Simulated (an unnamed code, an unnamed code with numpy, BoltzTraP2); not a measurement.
# GaP: deformation potentials from strained cells, part 2 of 2

Wanted: volume and shear deformation potentials of GaP, with elastic constants from the same runs. The cell was relaxed beforehand at this level; its volume lies 3.2 % under that of the starting entry.

unnamed code; DFT LDA, scalar-relativistic, plane waves, PAW.

So far, gap on the ground-state mesh (eV): step 2 (tighter thresholds) 1.43; step 5 (strained cell: uniform, -0.5 %) 1.40.

### 9. Strained cell: shear along [111], -0.5 %

The opposite sign, so that central differences cancel the even orders.

The cell differs from the one that the last finished run ended in (a 3.831 → 3.793 Å, b 3.831 → 3.793 Å, c 3.831 → 3.793 Å, α 59.3 → 60.7°, β 59.3 → 60.7°, γ 59.3 → 60.7°).

Contents of input.yaml:

```yaml
crystal:
  lattice:
    - [-0.0269565012, 2.6821718716, 2.6821718716]
    - [2.6821718716, -0.0269565012, 2.6821718716]
    - [2.6821718716, 2.6821718716, -0.0269565012]
  atoms:
    - { symbol: Ga, position: [0.0, 0.0, 0.0] }
    - { symbol: P, position: [0.75, 0.75, 0.75] }
kpoints:
  mp_grid: { grid: [8, 8, 8] }
hamiltonian:
  xc: lda
scf:
  occupations: { method: gaussian, width: 0.01 }
  n_extra_bands: 8
output:
  forces: true
  stress: true
  eigenvalues: true
  eigenstates:
    kpoints:
      - [0.0, 0.429117102, 0.429117102]
      - [0.429117102, 0.0, 0.429117102]
      - [0.429117102, 0.429117102, 0.0]
      - [0.0, 0.5, 0.0]
      - [0.5, 0.0, 0.0]
      - [0.0, 0.0, 0.5]
      - [0.5, 0.5, 0.5]
      - [0.0, 0.0, 0.0]
      - [0.0, 0.0, 0.0]
  write_potential: true
  volumetric_format: npy
relax:
  adjacent_minimum: "off"
  f_tol: 0.002
  max_steps: 30
```

The run is started by

```
dft run input.yaml --threads 2 --pin off --max-ram 5120MiB --backend cpu --events-out ev --progress --plain --runs-dir out
```

Numbers of over 12 decimals in the logs are rounded to 6 here.

The log of the run:

```text
[...]
Crystal: 2 atoms, lattice volume = 39.173 Å³
Basis set: ecut = 420 eV, 749 PW (Γ)
Bands: 17, of which v1, the nominal top of the filled ones, is band 9 counted from 1 (8 counted from 0)
Symmetry: 6 space group operations
[...]
k-points: 65 of 512 (time reversal used)
[...]
k-point 64: bands = [... 5 lower, -3.2455, 0.3898, 6.0078, 6.0078, 8.7098, 11.8000, 11.8000, 15.2857, ... 4 higher]
--- Relaxed structure (4 steps of the walk, 4 accepted, 0 SCFs on fresh bases) ---
  F+E_penalty+E_count = -4433.76295970 eV   max|allowed force component| = 5.620e-4 eV/Å
  atoms:
    - { symbol: Ga, position: [0.000729832, 0.000729832, 0.000729832] }
    - { symbol: P, position: [0.749270, 0.749270, 0.749270] }
[key lines of the parts left out:]
SCF converged after 3 iterations
Free energy (F): -4433.762960 eV
Fermi energy:    8.002755 eV
P = ⅓ Tr σ = 0.0036 GPa (0.036 kbar)
```

The job ended after 16 s (2 threads of Arm Neoverse N1, shared host; peak memory 0.34 GiB).

From the run's Fermi level; bands 1 to 9 are filled. Levels at the listed points:

```csv
k1,k2,k3,band 7 (eV),band 8 (eV),band 9 (eV),band 10 (eV),band 11 (eV),band 12 (eV)
0,0.4291,0.4291,-7.288,-3.539,-3.413,0.6295,1.2,9.147
0.4291,0,0.4291,-7.288,-3.539,-3.413,0.6295,1.2,9.147
0.4291,0.4291,0,-7.288,-3.539,-3.413,0.6295,1.2,9.147
0,0.5,0,-7.656,-1.926,-1.859,0.9117,3.869,3.938
0.5,0,0,-7.656,-1.926,-1.859,0.9117,3.869,3.938
0,0,0.5,-7.656,-1.926,-1.859,0.9117,3.869,3.938
0.5,0.5,0.5,-7.613,-1.995,-1.995,0.7071,3.797,3.797
0,0,0,-0.7797,-0.7797,-0.661,1.128,2.978,2.978
0,0,0,-0.7797,-0.7797,-0.661,1.128,2.978,2.978
```

The relaxation ends 0.5 meV an atom lower, with a largest force component of 5.6e-4 eV/Å.

### 10. Deformation potentials

Levels of different cells share no zero. Differences between bands need none; single edges are taken against the potential at the nuclei and a deep semicore band.

This step: DFT LDA, scalar-relativistic, plane waves, PAW (unnamed code with numpy post-processing).

Numbers from this step:

```yaml
bulk_modulus: 90.2 GPa
conduction_volume_potential: -0.509 eV, from the deepest semicore band
valence_volume_potential: -2.307 eV, from the deepest semicore band
c11: 142.5 GPa
c12: 64 GPa
c44: 71 GPa
shear_deformation_potential_b: -1.939 eV (Bir-Pikus, valence band at Γ)
shear_deformation_potential_d: -4.701 eV (Bir-Pikus, valence band at Γ)
u_of_the_delta_valleys: 8.783 eV, Herring-Vogt Xi_u of that conduction valley
u_of_the_l_valleys: 15.44 eV, Herring-Vogt Xi_u of that conduction valley
effective_acoustic_potentials: 6.06, 6.93 eV, electrons and holes, as the scattering model takes them: the volume part, with a shear part where a uniaxial potential or b and d were obtained; below cubic symmetry the r.m.s. over the strain directions that were run, each counted once
volume_deformation_potential_of_the_gap: 1.798 eV, dE_gap/dlnV
pressure_coefficient_of_the_gap: -19.9 meV/GPa
```

Central differences at +-0.005; hydro per unit volume strain; trig: xy = yz = xz; mean over a degenerate set; potential at the nuclei: smooth potential under a Gaussian of 0.2 Å, mean over atoms; neither reference gives absolute potentials. Deformation, by row:

```csv
strain,band,point,kx (Å⁻¹),ky (Å⁻¹),kz (Å⁻¹),"dE/d(strain), from the electrostatic potential at the nuclei (eV)",the same from the deepest semicore band (eV),lowest branch less the mean (eV),highest branch less the mean (eV)
hydro,conduction,Γ-X 0.86,1,0,0,0.34,-0.509,-,-
hydro,conduction,L,-0.583,0.583,-0.583,-4.56,-5.408,-,-
hydro,conduction,Γ,0,0,0,-9.83,-10.68,-,-
hydro,valence,Γ,0,0,0,-1.459,-2.307,0,0
zz,conduction,Γ-X 0.86,1,0,0,-2.585,-3.434,-,-
zz,conduction,Γ-X 0.86,0,0,1,6.199,5.349,-,-
zz,conduction,L,-0.583,0.583,-0.583,-4.556,-5.405,-,-
zz,conduction,Γ,0,0,0,-9.827,-10.68,-,-
zz,valence,Γ,0,0,0,-1.455,-2.305,-3.878,1.939
trig,conduction,Γ-X 0.86,1,0,0,0.04,0.036,-,-
trig,conduction,L,-0.583,0.583,-0.583,-10.29,-10.29,-,-
trig,conduction,L,-0.583,-0.583,-0.583,30.88,30.88,-,-
trig,conduction,Γ,0,0,0,-0.174,-0.179,-,-
trig,valence,Γ,0,0,0,0.011,0.006,-16.28,8.142
```

One per cent more volume, by uniform scaling, moves the gap of 1.38 eV by +18 meV.

### 11. What came out

```
bulk modulus                            : 90.2 GPa
conduction volume potential             : -0.509 eV, from the deepest semicore band
valence volume potential                : -2.307 eV, from the deepest semicore band
C11                                     : 142.5 GPa
C12                                     : 64 GPa
C44                                     : 71 GPa
shear deformation potential b           : -1.939 eV (Bir-Pikus, valence band at Γ)
shear deformation potential d           : -4.701 eV (Bir-Pikus, valence band at Γ)
Ξu of the Δ valleys                     : 8.783 eV, Herring-Vogt Xi_u of that conduction valley
Ξu of the L valleys                     : 15.44 eV, Herring-Vogt Xi_u of that conduction valley
effective acoustic potentials           : 6.06, 6.93 eV, electrons and holes, as the scattering model takes them: the volume part, with a shear part where a uniaxial potential or b and d were obtained; below cubic symmetry the r.m.s. over the strain directions that were run, each counted once
volume deformation potential of the gap : 1.798 eV, dE_gap/dlnV
pressure coefficient of the gap         : -19.9 meV/GPa
```

**Reading.** The gap changes by 1.80 eV per unit of uniform volume strain, and by -20 meV per GPa of hydrostatic pressure. Uniform shrinking of the cell narrows the gap. Strain of the matching symmetry splits the higher L valleys, which are nearly empty at low doping. A stretch along a cube axis splits the equivalent conduction valleys, which repopulates them and changes the conductivity mass. Differences between bands need no reference. Shifts of a single edge depend on the reference, and neither one used here is absolute. The order of the valleys is fragile: by their volume potentials in LDA the L valley drops below the Γ–X at 0.86 valley at a volume change of about +4.5 %. Spin–orbit coupling is left out, which can shift and split bands of the heavier elements.

[Launcher and loader lines and one remark on files are left out of these logs.]

[Logs are printed without paths, hosts, clocks, repeated set-up lines and the standing remarks that a program may print on its own settings, such as how far it seeks lower states.]

[Hosts, paths, dates, database ids (printed as entryN), source tags and the programs' standing remarks are cut or masked in the printed files.]
